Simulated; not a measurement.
# Be_Al (0) in a 80-atom cell of Al2O3 (R-3c), part 2 of 2

Aim: the structure, spin and electronic states of Be_Al in Al2O3 (R-3c) with charge 0. The model is a cell of 80 host atoms with 1 Al taken out and 1 Be put in.

Plane-wave PAW DFT, PBEsol; relaxation and single points of a defect supercell.

So far: Starting point; Relaxation, PBEsol.

### 3. Single point on the relaxed structure

Level of this step: plane-wave PAW DFT, PBEsol; single point of a neutral defect supercell on the structure relaxed with PBEsol; PAW set soft_1.

Defect states can disperse in a cell of this size, so the energy is taken again at a 2×2×2 shifted mesh, on the relaxed structure. This run also reports how far each state near the gap is spread, and the spin density at the nuclei.

The sampling is now a 2×2×2 shifted mesh.

Input file q0_M1.point/input.yaml:

```yaml
crystal:
  checkpoint: "../q0_M1.relax.run"
  host: checkpoint
basis:
  ecutwfc: 420
  xc_grid: 2
hamiltonian:
  xc: pbesol
  pseudopotentials: { kind: paw, paw: { folder: soft_1 }, xc_functional: pbe }
kpoints:
  mp_grid: { grid: [2, 2, 2], shift: [0.5, 0.5, 0.5] }
magnetization:
  spin_polarized: true
  initial_magnetization: 1
  spin_locking: { lock_magnetization: hard }
scf:
  occupations: { method: fermi_dirac, width: 0.01 }
  max_iter: 100
output:
  forces: true
  eigenvalues: true
  charged_corrections:
    epsilon: [3.29, 3.29, 3.26]
    static_epsilon: [9.66, 9.66, 11.75]
    defect_position: [0.426023, 0.426023, 0.426023]
  eigenstates: { localisation: true }
  populations: true
  efg: {}
checkpoint:
  read: "../q0_M1.relax.run"
  write: "../q0_M1.point.run"
  compress: false
  write_wavefunctions: false
  write_every: 100000
```

Command:

```sh
$ dft run input.yaml --threads 4 --pin off --max-ram 7536MiB --backend cpu --events-out ev --progress --plain --runs-dir out
```

Numbers of over 12 decimals in the logs are rounded to 6 here.

What it wrote:

```text
[...]
crystal.checkpoint: the structure is that of <dir>, a `relax` run, at its step 8: its result, under pbesol at a charge of 0 e; 80 atoms read, 0 with a starting moment; crystal.structure_sha256 for this input is
[...]
Crystal: 80 atoms, lattice volume = 684.717 Å³
Basis set: ecut = 420 eV, 13355 PW (Γ), exchange–correlation on 144×144×144 points (8 copies of the dense FFT grid, shifted against one another)
Bands: 272, of which v1, the nominal top of the filled ones, is band 192 counted from 1 (191 counted from 0)
Symmetry: 1 space group operations
[...]
k-points: 4 of 8 (time reversal used)
[...]
Stability of the state it starts from, as read at its close in the collinear treatment: not read negative (Ritz values of 1 − χ₀K, real part plus size of imaginary part, from 0.88 to 1.1, by its mixing steps under no symmetry); [...]
Starting moments: Σ|m| = 1 μB on 80 of 80 sites; this step starts from the density that it was given
[...]
iter 1 solved again at ethr=5.48e-7 eV; its pass at ethr=3.10e-3 eV (dr2=2.10e-3 eV) is discarded
SCF iter   1: F=—  HF=-43392.785459 eV  |F-HF|=—  |Δ(HF+E_count)|=         —  Δρ=5.29e-4 (↑2.37e-4 ↓5.29e-4)  dr2=2.55e-3  dr2_m=4.28e-4  M=1.000 μB ∫|m|=1.075 μB  β_m=0.30  ethr=5.48e-7  ⟨swp⟩=11.4  Hψ=18201  notcnv=0  defer=5
[...]
spin=Collinear: Kerker preconditioning applied to the charge; magnetization (m = ρ↑ − ρ↓) channel mixes plain (no charge-response kernel on spin).
SCF iter   2: F=—  HF=-43392.785212 eV  |F-HF|=—  |Δ(HF+E_count)|=   2.47e-4  Δρ=4.47e-4 (↑1.59e-4 ↓4.47e-4)  dr2=1.93e-3  dr2_m=3.24e-4  M=1.000 μB ∫|m|=1.074 μB  β_m=0.41  ethr=5.48e-7  ⟨swp⟩=1.0  Hψ=2258  notcnv=0  defer=5
[...]
SCF iter  18: F=-43392.785467 eV  HF=-43392.785467 eV  |F-HF|=9.46e-10  |Δ(HF+E_count)|=  3.64e-10  Δρ=3.16e-7 (↑6.92e-8 ↓3.16e-7)  dr2=1.17e-9  dr2_m=1.61e-10  M=1.000 μB ∫|m|=1.072 μB  ethr=1.18e-12  ⟨swp⟩=2.0  Hψ=3516  notcnv=0
SCF 1 converged in 18 iterations: F = -43392.785467 eV  dr2 = 1.17e-9
[...]
SCF converged after 18 iterations
[...]
Magnetization: 1.0000 μB (192.0000 up, 191.0000 down)
Absolute magnetization: 1.0730 μB (∫|ρ↑−ρ↓|, with the PAW one-centre terms)
[...]
Per-site moments (μB) at R_I (Å): [(-0.00156904, 0.782050), (-0.000499902, 0.663622), (-9.649789191567337e-5, 0.767134), [... 77 left out ...]
Free energy (F): -43392.785467 eV
[...]
Internal energy: -43392.776113 eV  (E = F + TS)
E sigma→0 (E₀):  -43392.780790 eV
Entropy (-TS):   -0.009354 eV (-0.117 meV/atom)
Fermi energy:    7.584638 (↑ 10.551508, ↓ 7.584638) eV
[...]
--- Forces (eV/Å), atoms counted from 1 ---
  atom   1  Al     0.00097289     0.00986611    -0.00036481
  atom   2  Be    -0.00216660     0.00129498    -0.00094989
  [... 15 atoms left out ...]
  atom  18  O     -0.00614501    -0.02264311    -0.00721378
  [... 1 atom left out ...]
  atom  20  O      0.00511948     0.00442153    -0.00692762
  [... 4 atoms left out ...]
  atom  25  O     -0.01476456     0.00242280    -0.00278939
  atom  26  O      0.00274480    -0.00429182    -0.00318099
  [... 20 atoms left out ...]
  atom  47  O      0.01837338     0.00360428    -0.00409183
  [... 1 atom left out ...]
  atom  49  O     -0.00676222    -0.00163963    -0.00679215
  [... 3 atoms left out ...]
  atom  53  Al     0.01089219     0.00544553     0.00734547
  [... 9 atoms left out ...]
  atom  63  Al    -0.00288273    -0.00458145    -0.00735414
  [... 17 atoms left out ...]
  max |Σ_I F_I| component: 1.93e-6 eV/Å
--- PAW observables at the nuclei: V_zz in 10²¹ V/m², potentials from the cell's mean, atoms counted from 1 ---
  atom   1  Al V_zz =    +0.285098   η = 0.0551   by run symmetry: allowed
            electrostatic potential = -1231.590013 V   contact ρ = 10081.435639 e/Å³   contact ρ_s (e/Å³): all electrons -0.080036, valence -0.081305
  atom   2  Be V_zz =    +1.151376   η = 0.0016   by run symmetry: allowed
[...]
atom  18  O  V_zz =    -2.286888   η = 0.1897   by run symmetry: allowed
[...]
atom  20  O  V_zz =    -2.885960   η = 0.2873   by run symmetry: allowed
[...]
atom  25  O  V_zz =    -2.383353   η = 0.2559   by run symmetry: allowed
[...]
atom  26  O  V_zz =    -2.886839   η = 0.2871   by run symmetry: allowed
[...]
atom  47  O  V_zz =    -2.465977   η = 0.2875   by run symmetry: allowed
[...]
atom  49  O  V_zz =    -2.862879   η = 0.2969   by run symmetry: allowed
[...]
atom  53  Al V_zz =    -0.722828   η = 0.7659   by run symmetry: allowed
[...]
atom  63  Al V_zz =    -0.694625   η = 0.7988   by run symmetry: allowed
[...]
--- Band table (eV; the first three rows and the last of 8) ---
[...]
[... further k-points left out ...]
--- Löwdin populations: 80 sites ---
  site symbol       q [e]    m [muB]
     0     Al      1.7663    -0.0098
     1     Be      0.3678    -0.0013
  [... 15 atoms left out ...]
    17      O      6.7276     0.2030
  [... 1 atom left out ...]
    19      O      6.9005     0.0116
  [... 4 atoms left out ...]
    24      O      6.7242     0.2095
    25      O      6.9003     0.0119
  [... 20 atoms left out ...]
    46      O      6.7218     0.2144
  [... 1 atom left out ...]
    48      O      6.9003     0.0122
  [... 3 atoms left out ...]
    52     Al      1.7602    -0.0045
  [... 9 atoms left out ...]
    62     Al      1.7602    -0.0047
  [... 17 atoms left out ...]
  spilling = 0.008200 (of n_electrons = 383.000000)
```

The job ended after 3.8 min (4 threads of Arm Neoverse V1, shared host; peak memory 3.9 GiB; 14 min of CPU time).

The column dr2 measures how far the density is from self-consistency, as an energy; F and HF (Harris–Foulkes) agree once it is small.

Under PBEsol at a 2×2×2 shifted mesh the largest force component on this structure is 0.03 eV/Å.

From eigenstates.tsv, first k-point; energies on the run's zero. The participation number counts the atoms that a state is spread over, of 80; bands count from 0.

```csv
spin,band,energy (eV),occupation,participation,largest share on,share
down,185,7.130,1.00,37.3,O17,0.06
down,186,7.145,1.00,42.1,O9,0.05
down,187,7.270,1.00,44.4,O37,0.04
down,188,7.282,1.00,41.4,O10,0.05
down,189,7.465,1.00,11.4,O25,0.16
down,190,7.585,0.50,9.3,O18,0.19
down,191,7.619,0.03,9.2,O47,0.19
down,192,13.747,0.00,79.3,O76,0.01
down,193,15.222,0.00,78.5,Be2,0.02
down,194,15.760,0.00,6.4,Be2,0.38
down,195,16.277,0.00,66.1,Al73,0.02
up,186,7.129,1.00,42.3,O10,0.05
up,187,7.197,1.00,27.2,O47,0.11
up,188,7.202,1.00,30.9,O18,0.10
up,189,7.236,1.00,16.0,O18,0.14
up,190,7.346,1.00,35.8,O47,0.07
up,191,7.362,1.00,27.0,O18,0.10
up,192,13.735,0.00,79.4,O76,0.01
up,193,15.209,0.00,78.6,Be2,0.02
up,194,15.742,0.00,6.2,Be2,0.38
up,195,16.270,0.00,66.6,Al73,0.02
up,196,16.420,0.00,63.5,O45,0.03
```

Valence electrons by atom (Löwdin), nearest atoms first, with the excess over far atoms of the same element, which can also hold differences between inequivalent host sites (the log counts sites from 0):

```csv
atom,distance from the centre (Å),electrons,excess
Be2,0.66,0.368,-
O26,1.81,6.900,0.132
O49,1.81,6.900,0.132
O20,1.82,6.901,0.132
O47,2.10,6.722,-0.047
O18,2.10,6.728,-0.041
O25,2.10,6.724,-0.044
Al1,2.57,1.766,0.020
```

The largest moments in the atoms' spheres: O47 0.17, O25 0.17, O18 0.16, O59 0.05, O66 0.04, O40 0.04 μB.

Isotropic hyperfine couplings from the contact spin densities (Fermi contact term with core polarisation, no dipolar part), the largest:

```csv
atom,isotope,distance from the centre (Å),contact spin density (e/Å³),A (MHz)
Al1,27Al,2.57,-0.0800,-13.8
Al44,27Al,3.53,-0.0566,-9.8
Al24,27Al,3.54,-0.0548,-9.5
Al14,27Al,3.54,-0.0537,-9.3
O47,17O,2.10,0.0941,-8.5
O25,17O,2.10,0.0926,-8.3
O18,17O,2.10,0.0892,-8.0
Al63,27Al,2.72,-0.0417,-7.2
Al33,27Al,2.73,-0.0408,-7.0
Al53,27Al,2.73,-0.0395,-6.8
```

From the caveats of place-levels on the PBEsol run of this state at a 2×2×2 shifted mesh, each cut to its opening words:

- charge 0 (1 μB): its displacements don't fall off away from the defect: farther atoms stand 0.013 Å off the host's places

### 4. Outcome

```yaml
charge: 0
total_moment: 1.00 μB, locked in the input
energy_gained_in_the_first_finished_relaxation_of_this_state_as_set_up: 2.23 eV, from the randomly displaced start
largest_displacement_from_the_ideal_sites: 0.66 Å
neighbours_of_be2: O 1.61, O 1.61, O 1.61, O 2.60, O 2.60, O 2.60 Å
move_of_be2_off_its_site: 0.66 Å
states_at_the_filling_edge: filled in part
largest_moment_in_an_atom_s_sphere: 0.17 μB on O47; 2 others come within a tenth of that
```

In words: At charge 0 the cell relaxes by 2.23 eV from its start (a figure that depends in part on that start) in its first finished relaxation; after the last one (PBEsol) atoms stand up to 0.66 Å from the ideal sites. place-levels (PBEsol) holds charge 0 at 1 μB, and puts (+1/0) at 0.00 eV (with band filling) and (0/−1) at 0.49 eV above the valence top, with a gap of 6.04 eV. The energy fell by 2.232 eV from the randomly displaced start; against the sites as typed, Be2 ends farthest off, by 0.66 Å, once the mean shift is taken out. Be2 ends 0.66 Å from where it was put, so the defect's name tells the start alone. Under PBEsol at a 2×2×2 shifted mesh, some levels at the filling edge are filled in part, under a smearing of 0.01 eV. Keep in mind: PBEsol makes the gap too small and tends to spread out bound carriers.

[Logs are printed without paths, hosts, clocks, repeated set-up lines and the standing remarks that a program may print on its own settings, such as how far it seeks lower states.]

[Hosts, paths, dates, database ids (printed as entryN), source tags and the programs' standing remarks are cut or masked in the printed files.]

[A defect's name tells the site on which it was built; relaxed atoms can leave that site.]

[For some hosts the program warned that the k-mesh of the response run may be too coarse for force constants and the static dielectric constant; such warnings are not shown here.]
